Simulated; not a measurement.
## SnPbSe2 (model structure): what the settings do to the optical spectrum

Settings are changed, step by step, from a base run on SnPbSe2 (model structure). The structure is a model built here, which may or may not match a known phase.

Program: an electronic-structure code. Level of theory: DFT, PBE, plane-wave PAW, default files, scalar-relativistic, independent-particle optical response without local fields. Results are calculated unless marked as measured.

## Step 1: Set-up

The cell holds 4 atoms: 1 Pb, 1 Sn and 2 Se. Cell: a = 4.896 Å, b = 4.145 Å, c = 29.892 Å, α = 90.0°, β = 90.0°, γ = 90.0°. All Ge replaced by Pb in a single layer of SnGeSe2. Vacuum lies along c. The height across the vacuum is the one that the program set for its solve, not the one typed.

Structure file:

```cif
data_structure
_symmetry_space_group_name_H-M 'P 1'
_symmetry_Int_Tables_number 1
_cell_length_a 4.8964
_cell_length_b 4.1453
_cell_length_c 29.8923
_cell_angle_alpha 90.000
_cell_angle_beta 90.000
_cell_angle_gamma 90.000
_cell_volume 606.72
loop_
_atom_site_label
_atom_site_type_symbol
_atom_site_fract_x
_atom_site_fract_y
_atom_site_fract_z
_atom_site_occupancy
Pb1 Pb 0.48899 0.50000 0.36725 1
Sn2 Sn 0.00000 0.00000 0.26534 1
Se3 Se 0.13242 0.00000 0.36082 1
Se4 Se 0.60198 0.50000 0.28039 1
```

## Step 2: Relaxation

Spectra hang on bond lengths, so the cell is first brought to its minimum.

This step: DFT, PBE, plane-wave PAW, default files, scalar-relativistic, relaxation.

The input, input.yaml:

```yaml
crystal:
  lattice:
    - [4.89636634, 0.0, 0.0]
    - [0.0, 4.14531651, 0.0]
    - [0.0, 0.0, 18.90971978]
  atoms:
    - { symbol: Pb, position: [0.48898564, 0.5, 0.58054502] }
    - { symbol: Sn, position: [0.0, 0.0, 0.41945498] }
    - { symbol: Se, position: [0.13241914, 0.0, 0.57037869] }
    - { symbol: Se, position: [0.6019789, 0.5, 0.44323649] }
  periodic: [true, true, false]
kpoints:
  mp_grid: { grid: [6, 7, 1] }
scf:
  occupations: { method: fermi_dirac, width: 0.05 }
hamiltonian:
  xc: pbe
  pseudopotentials: { kind: paw }
output:
  forces: true
  stress: true
relax:
  f_tol: 0.02
  max_steps: 50
  cell: {}
```

Launch:

```sh
$ dft run input.yaml --threads 4 --pin off --max-ram 8192MiB --backend cpu --events-out ev --progress --plain --runs-dir out
```

Numbers of over 12 decimals in the logs are rounded to 6 here.

What it wrote:

```text
[...]
F+E_penalty+E_count = -28870.54058221 eV   max|allowed force component| = 3.314e-3 eV/Å   (the final SCF, on the basis selected at the relaxed cell)
  cell:  # Å, volume = 574.8918 Å³
    - [4.421965, 0, 0]
    - [0, 4.349216, 0]
    - [0, 0, 29.892335]
  atoms:
    - { symbol: Pb, position: [0.546250, 0.500000, 0.365267] }
    - { symbol: Sn, position: [0.024325, 0, 0.272685] }
    - { symbol: Se, position: [0.069716, 0, 0.364203] }
    - { symbol: Se, position: [0.583092, 0.500000, 0.271647] }
[key lines of the parts left out:]
SCF converged after 8 iterations
Free energy (F): -28870.540582 eV
Fermi energy:    -3.858283 eV
P = ½ c Tr σ = 0.0116 N/m
```

Elapsed: 45 s, on 4 threads of Intel Xeon 6975P-C (Granite Rapids), shared host; peak memory 1.1 GiB; 2.8 min of CPU time.

With the open boundary the program solves in a cell lengthened to 29.9 Å along the normal; volumes below are of that cell.

The steps of the relaxation:

```tsv
step	energy less that of the first step (eV)	largest force component (eV/Å)	volume (Å³)
1	0.0000	1.4674	606.72
2	-0.2960	0.6975	607.01
3	-0.3783	0.1717	606.15
4	-0.3993	0.1040	601.26
5	-0.4206	0.1724	591.77
6	-0.4427	0.1926	572.86
7	-0.4419	0.1835	577.62
8	-0.4582	0.0244	577.45
9	-0.4585	0.0155	573.73
10	-0.4587	0.0033	574.89
11*	-0.4583	0.0033	574.89
```

Relaxation steps marked * repeat the geometry before them on a plane-wave basis chosen anew for their cell, so energy and pressure can jump there. Relaxation step 7 was tried and not accepted.

The run keeps the 2 symmetry operations that it works with, so distortions that break them were not tested.

```tsv
cell as run	before	after	change
a (Å)	4.896	4.422	-9.7 %
b (Å)	4.145	4.349	+4.9 %
```

The atoms that moved most (Å, along periodic axes as changes of fractional coordinates times the final cell, across vacuum about the mean position):

```tsv
atom	dx	dy	dz	length
Se3	-0.277	0.000	0.101	0.295
Se4	-0.084	0.000	-0.261	0.274
Pb1	0.253	0.000	-0.059	0.260
Sn2	0.108	0.000	0.219	0.244
```

The relaxed structure:

```xyz
4
Lattice="4.4220 0.0000 0.0000 0.0000 4.3492 0.0000 0.0000 0.0000 29.8923" Properties=species:S:1:pos:R:3
Pb    2.4155    2.1746   10.9187
Sn    0.1076    0.0000    8.1512
Se    0.3083    0.0000   10.8869
Se    2.5784    2.1746    8.1202
```

The relaxation ends with a largest force component of 0.0033 eV/Å.

## Step 3: Spectrum

With the density converged, the vertical transitions are summed over the zone.

This step: DFT, PBE, plane-wave PAW, default files, scalar-relativistic, independent-particle optical response without local fields.

The input, input.yaml:

```yaml
crystal:
  lattice:
    - [4.4219654778, 0.0, 0.0]
    - [0.0, 4.3492158504, 0.0]
    - [0.0, 0.0, 29.8923350315]
  atoms:
    - { symbol: Pb, position: [0.5462503405, 0.5, 0.3652667928] }
    - { symbol: Sn, position: [0.0243251871, 0.0, 0.2726846687] }
    - { symbol: Se, position: [0.0697162839, 0.0, 0.3642026929] }
    - { symbol: Se, position: [0.5830918686, 0.5, 0.2716472652] }
  periodic: [true, true, false]
kpoints:
  mp_grid: { grid: [6, 6, 1] }
scf:
  occupations: { method: fixed }
hamiltonian:
  xc: pbe
  pseudopotentials: { kind: paw }
output:
  optics:
    e_range: [0, 20]
    de: 0.05
    sigma: 0.15
    nscf_kmesh: { grid: [12, 12, 1] }
    bands: { spectra_wanted_up_to: 20 }
```

What it wrote:

```text
[...]
Crystal: 4 atoms, lattice volume = 574.892 Å³
Basis set: ecut = 420 eV, 11307 PW (Γ)
Bands: 36, of which v1, the nominal top of the filled ones, is band 30 counted from 1 (29 counted from 0)
[...]
k-points: 16 of 36 (time reversal used)
[...]
SCF 1 converged in 13 iterations: F = -28870.542667 eV  dr2 = 1.84e-12
[...]
SCF converged after 13 iterations
Free energy (F): -28870.542667 eV
[...]
Fermi energy:    -4.435073 eV
[...]
(head of the table of spectra)
# eps_inf(xx yy zz) = 5.122068 5.236062 2.494778
# eps_inf_bands = all
# eps_inf_summed_bands(xx yy zz) = 5.108384 5.222391 2.481294
# eps_inf_completed(xx yy zz) = 5.122068 5.236062 2.494778
# k_sum = mesh_cells
# eps2_relative_error = 0.0004
# eps_inf_relative_error = 0.0040
# f_sum_n_eff(xx yy zz) = 33.790213 33.794195 33.890602 of n_electrons = 60.000000
# f_sum_n_eff_momentum_only(xx yy zz) = 23.946639 23.952891 23.991230
# n_bands = 203
# n_bands_set_by = photon_energy
# valid_up_to_ev = 28.854028
# evaluated_top_ev = 77.700000
# all_electron_strengths = true
# band_completion = completed
# lanczos_steps = 4
# wanted_up_to_ev = 20.000000
# change_inside_cells = 0.0001 (estimated)
```

Run time: 4.5 min. Hardware: 4 threads; peak memory 4.6 GiB; 15 min of CPU time.

This step gave:

```
static polarisability along x                         : 9.805 Å
onset (0.5 % absorbance, or the direct gap if higher) : 1.080 eV
strongest absorbance peak                             : 2.671 eV
peak absorbance                                       : 23.00 %
least direct gap on the mesh                          : 1.080 eV
bands summed                                          : 203
spectra valid up to                                   : 28.85 eV
program's estimate of the k-sum error in Im epsilon   : 0.04 %
electrons in the f-sum                                : 33.79
```

The absorbance of the free sheet has structure finer than the step of the table below, so its rows give means over 1 eV, whole bins alone (the curve runs from 0 to 20 eV). Peaks (eV: height): E ∥ x 2.6: 23.0, 7.9: 11.2; E ∥ y 2.6: 21.7, 7.9: 9.98.

Absorbance of the free sheet against photon energy; means over each step:

```tsv
photon energy (eV)	E ∥ x (%)	E ∥ y (%)
1	1.86	1.77
2	14.8	16.0
3	18.2	17.6
4	8.70	8.61
5	5.73	5.80
6	4.68	5.35
7	6.38	6.59
8	9.06	8.32
9	5.79	5.80
10	5.00	4.80
11	4.58	4.35
12	3.51	3.57
13	2.65	2.52
14	2.03	1.99
15	1.78	1.74
16	1.70	1.71
17	1.70	1.69
18	1.89	1.93
19	2.26	2.29
```

## Step 4: Spin-orbit coupling

Does spin-orbit coupling matter here? It needs spinor wave functions, so it costs several times more.

This step: DFT, PBE, plane-wave PAW, default files, with spin-orbit coupling, independent-particle optical response without local fields.

input.yaml: that of step 3 with these lines changed.

```diff
@@ -17,3 +17,6 @@
   xc: pbe
-  pseudopotentials: { kind: paw }
+  pseudopotentials: { kind: paw_fr }
+magnetization:
+  noncollinear: true
+  spin_orbit: true
 output:
```

What it wrote:

```text
[...]
Crystal: 4 atoms, lattice volume = 574.892 Å³
Basis set: ecut = 420 eV, 11307 PW (Γ)
Bands: 72, of which v1, the nominal top of the filled ones, is band 60 counted from 1 (59 counted from 0)
[...]
k-points: 16 of 36 (time reversal used)
[...]
SCF 1 converged in 16 iterations: F = -28911.532719 eV  dr2 = 5.38e-13
[...]
SCF converged after 16 iterations
Magnetization: |M| = 0.0000 μB,  M = (+0.0000, +0.0000, +0.0000) μB
[...]
Free energy (F): -28911.532719 eV
[...]
Fermi energy:    -4.511598 eV
[...]
(head of the table of spectra)
# eps_inf(xx yy zz) = 5.965405 6.000123 2.548411
# eps_inf_bands = all
# eps_inf_summed_bands(xx yy zz) = 5.945522 5.980180 2.528468
# eps_inf_completed(xx yy zz) = 5.965405 6.000123 2.548411
# k_sum = mesh_points (memory, the host's limit or a device's, does not hold the sum between the k-points)
# eps_inf_relative_error = 0.0238
# f_sum_n_eff(xx yy zz) = 28.999921 28.966000 28.948102 of n_electrons = 60.000000
# f_sum_n_eff_momentum_only(xx yy zz) = 22.490467 22.444101 22.428244
# n_bands = 296
# n_bands_set_by = memory_budget
# valid_up_to_ev = 22.844217
# evaluated_top_ev = 72.650000
# all_electron_strengths = true
# band_completion = completed
# lanczos_steps = 6
# wanted_up_to_ev = 20.000000
```

It took 23 min on 4 threads; peak memory 7.2 GiB; 86 min of CPU time.

Numbers from this step:

```
static polarisability along x : 11.81 Å
least direct gap on the mesh  : 0.8126 eV
bands summed                  : 296
spectra valid up to           : 22.84 eV
electrons in the f-sum        : 29.00
```

The sum runs over mesh points 0.12 Å⁻¹ apart with no interpolation, so peaks are partly noise of the mesh and static values carry its error.

The runs together, line E ∥ x. The absorbance of the free sheet, E ∥ x by photon energy; read off at these points:

```tsv
photon energy (eV)	base run (%)	spin-orbit coupling (%)
0.00	0	0
0.50	0	0.00715
1.00	0.928	3.11
1.50	4.85	8.53
2.00	18.1	18.9
2.25	19.8	22.1
2.50	21.4	15.4
2.65	23.0	16.2
3.00	16.8	14.0
3.50	12.1	12.8
4.00	8.45	7.29
4.50	6.72	7.77
5.00	6.22	5.51
5.50	3.99	4.86
6.00	4.20	4.30
6.50	6.49	7.04
7.00	5.18	5.57
7.50	7.78	8.12
7.90	11.2	11.4
8.00	10.8	11.0
8.50	6.61	6.49
9.00	5.53	7.24
9.50	5.99	4.51
10.00	4.67	4.84
10.50	5.06	4.71
11.00	4.62	4.50
11.50	3.82	4.05
12.00	3.81	3.74
12.50	2.89	3.01
13.00	2.49	2.86
13.50	2.31	2.14
14.00	2.06	2.23
14.50	1.78	1.95
15.00	1.72	1.77
15.50	1.79	1.98
16.00	1.58	1.70
16.50	1.80	1.97
17.00	1.85	2.40
17.50	1.55	1.91
18.00	1.59	2.12
18.50	2.67	1.77
19.00	2.34	1.98
19.50	2.17	2.76
20.00	2.11	1.96
```

The static polarisability goes from 9.81 to 11.8 Å and the least direct gap goes from 1.08 to 0.813 eV, at 5.1 times the base run's time.

## Step 5: Settings drawn wide

A setting or two is moved away from the usual value to see whether the spectrum cares.

This step: DFT, PBE, plane-wave PAW, default files, scalar-relativistic, independent-particle optical response without local fields.

input.yaml: that of step 4 with these lines changed.

```diff
@@ -15,8 +15,7 @@
   occupations: { method: fixed }
+  lower_state_search: light
 hamiltonian:
   xc: pbe
-  pseudopotentials: { kind: paw_fr }
-magnetization:
-  noncollinear: true
-  spin_orbit: true
+  pseudopotentials: { kind: paw }
+  dispersion: d4
 output:
```

What it wrote:

```text
[...]
Crystal: 4 atoms, lattice volume = 574.892 Å³
Basis set: ecut = 420 eV, 11307 PW (Γ)
Bands: 36, of which v1, the nominal top of the filled ones, is band 30 counted from 1 (29 counted from 0)
[...]
k-points: 16 of 36 (time reversal used)
[...]
SCF 1 converged in 13 iterations: F = -28871.670063 eV  dr2 = 1.84e-12
[...]
SCF converged after 13 iterations
Free energy (F): -28871.670063 eV
[...]
Fermi energy:    -4.435073 eV
[...]
(head of the table of spectra)
# eps_inf(xx yy zz) = 5.122068 5.236062 2.494778
# eps_inf_bands = all
# eps_inf_summed_bands(xx yy zz) = 5.108384 5.222391 2.481294
# eps_inf_completed(xx yy zz) = 5.122068 5.236062 2.494778
# k_sum = mesh_cells
# eps2_relative_error = 0.0004
# eps_inf_relative_error = 0.0040
# f_sum_n_eff(xx yy zz) = 33.790213 33.794195 33.890602 of n_electrons = 60.000000
# f_sum_n_eff_momentum_only(xx yy zz) = 23.946639 23.952891 23.991230
# n_bands = 203
# n_bands_set_by = photon_energy
# valid_up_to_ev = 28.854028
# evaluated_top_ev = 77.700000
# all_electron_strengths = true
# band_completion = completed
# lanczos_steps = 4
# wanted_up_to_ev = 20.000000
# change_inside_cells = 0.0001 (estimated)
```

Elapsed: 4.4 min, on 4 threads; peak memory 4.6 GiB; 15 min of CPU time.

Numbers from this step:

| Item | Value |
| --- | --- |
| static polarisability along x | 9.805 Å |
| least direct gap on the mesh | 1.080 eV |
| bands summed | 203 |
| spectra valid up to | 28.85 eV |
| electrons in the f-sum | 33.79 |

The runs together, line E ∥ x. Table of absorbance of the free sheet, E ∥ x by photon energy; read off at these points:

```tsv
photon energy (eV)	base run (%)	settings drawn wide (%)
0.50	0	0
1.00	0.928	0.928
1.50	4.85	4.85
2.00	18.1	18.1
2.50	21.4	21.4
2.65	23.0	23.0
3.00	16.8	16.8
3.50	12.1	12.1
4.00	8.45	8.45
4.50	6.72	6.72
5.00	6.22	6.22
5.50	3.99	3.99
6.00	4.20	4.20
6.50	6.49	6.49
7.00	5.18	5.18
7.50	7.78	7.78
7.90	11.2	11.2
8.00	10.8	10.8
8.50	6.61	6.61
9.00	5.53	5.53
9.50	5.99	5.99
10.00	4.67	4.67
10.50	5.06	5.06
11.00	4.62	4.62
11.50	3.82	3.82
12.00	3.81	3.81
12.50	2.89	2.89
13.00	2.49	2.49
13.50	2.31	2.31
14.00	2.06	2.06
14.50	1.78	1.78
15.00	1.72	1.72
15.50	1.79	1.79
16.00	1.58	1.58
16.50	1.80	1.80
17.00	1.85	1.85
17.50	1.55	1.55
18.00	1.59	1.59
18.50	2.67	2.67
19.00	2.34	2.34
19.50	2.17	2.17
20.00	2.11	2.11
```

The static polarisability stays at 9.81 Å, the least direct gap stays at 1.08 eV, the onset stays at 1.08 eV and the strongest peak stays at 2.67 eV, at about the same cost.

## Step 6: A changed input

In this try the input is made faulty on purpose, to show what that does.

input.yaml: that of step 5 with these lines changed.

```diff
@@ -15,3 +15,3 @@
   occupations: { method: fixed }
-  lower_state_search: light
+  max_iter: 60
 hamiltonian:
@@ -19,3 +19,2 @@
   pseudopotentials: { kind: paw }
-  dispersion: d4
 output:
@@ -27 +26,2 @@
     bands: { spectra_wanted_up_to: 20 }
+    scheme: cold
```

What it wrote:

```text
Error: YAML parse error: error: line 27 column 13: output.optics.scheme: cold is refused: its kernel is skewed, so a line and its antiresonant partner do not cancel as a pair of levels closes, which can overweight such pairs tenfold and more. Type one of fermi_dirac, gaussian, methfessel_paxton (the default is gaussian). cold is still served as scf.occupations.method
  --> <input>:27:13
   |
25 |     nscf_kmesh: { grid: [12, 12, 1] }
26 |     bands: { spectra_wanted_up_to: 20 }
27 |     scheme: cold
```

Run time: 0.02 s. Hardware: 4 threads; peak memory 0.03 GiB.

The run ended with an error.

The fault put into the input: cold smearing asked as the line shape (output.optics.scheme = "cold").

The base run's input doesn't have this fault.

## Step 7: Biaxial strain, x -4.0 %, y -4.0 %

How does the response follow a deformation of the cell?

input.yaml: that of step 6 with these lines changed.

```diff
@@ -2,4 +2,4 @@
   lattice:
-    - [4.4219654778, 0.0, 0.0]
-    - [0.0, 4.3492158504, 0.0]
+    - [4.2450868587, 0.0, 0.0]
+    - [0.0, 4.1752472164, 0.0]
     - [0.0, 0.0, 29.8923350315]
@@ -12,6 +12,5 @@
 kpoints:
-  mp_grid: { grid: [6, 6, 1] }
+  mp_grid: { grid: [6, 7, 1] }
 scf:
   occupations: { method: fixed }
-  max_iter: 60
 hamiltonian:
@@ -26,2 +25 @@
     bands: { spectra_wanted_up_to: 20 }
-    scheme: cold
```

What it wrote:

```text
[...]
Crystal: 4 atoms, lattice volume = 529.820 Å³
Basis set: ecut = 420 eV, 10237 PW (Γ)
Bands: 36, of which v1, the nominal top of the filled ones, is band 30 counted from 1 (29 counted from 0)
[...]
k-points: 16 of 42 (time reversal used)
[...]
SCF 1 converged in 12 iterations: F = -28870.371947 eV  dr2 = 7.45e-12
[...]
SCF converged after 12 iterations
Free energy (F): -28870.371947 eV
[...]
Fermi energy:    -4.039243 eV
[...]
(head of the table of spectra)
# eps_inf(xx yy zz) = 6.070508 6.245384 2.556509
# eps_inf_bands = all
# eps_inf_summed_bands(xx yy zz) = 6.056024 6.230912 2.542265
# eps_inf_completed(xx yy zz) = 6.070508 6.245384 2.556509
# k_sum = mesh_cells
# eps2_relative_error = 0.0005
# eps_inf_relative_error = 0.0039
# f_sum_n_eff(xx yy zz) = 34.038584 34.047294 34.242450 of n_electrons = 60.000000
# f_sum_n_eff_momentum_only(xx yy zz) = 23.981859 23.985878 24.063924
# n_bands = 195
# n_bands_set_by = photon_energy
# valid_up_to_ev = 29.000456
# evaluated_top_ev = 78.450000
# all_electron_strengths = true
# band_completion = completed
# lanczos_steps = 4
# wanted_up_to_ev = 20.000000
# change_inside_cells = 0.0001 (estimated)
```

It took 3.9 min on 4 threads; peak memory 4.2 GiB.

Read-outs, printed or worked out from the files:

* static polarisability along x: 12.06 Å
* onset (0.5 % absorbance, or the direct gap if higher): 0.8859 eV
* strongest absorbance peak: 2.621 eV
* peak absorbance: 24.81 %
* least direct gap on the mesh: 0.8859 eV
* bands summed: 195
* spectra valid up to: 29.00 eV
* program's estimate of the k-sum error in Im epsilon: 0.05 %
* electrons in the f-sum: 34.04

The atoms keep their fractional positions in the strained cell; they aren't relaxed.

(Part 1 of 2 ends here.)

[Logs are printed without paths, hosts, clocks, repeated set-up lines and the standing remarks that a program may print on its own settings, such as how far it seeks lower states.]

[Hosts, paths, dates, database ids (printed as entryN), source tags and the programs' standing remarks are cut or masked in the printed files.]
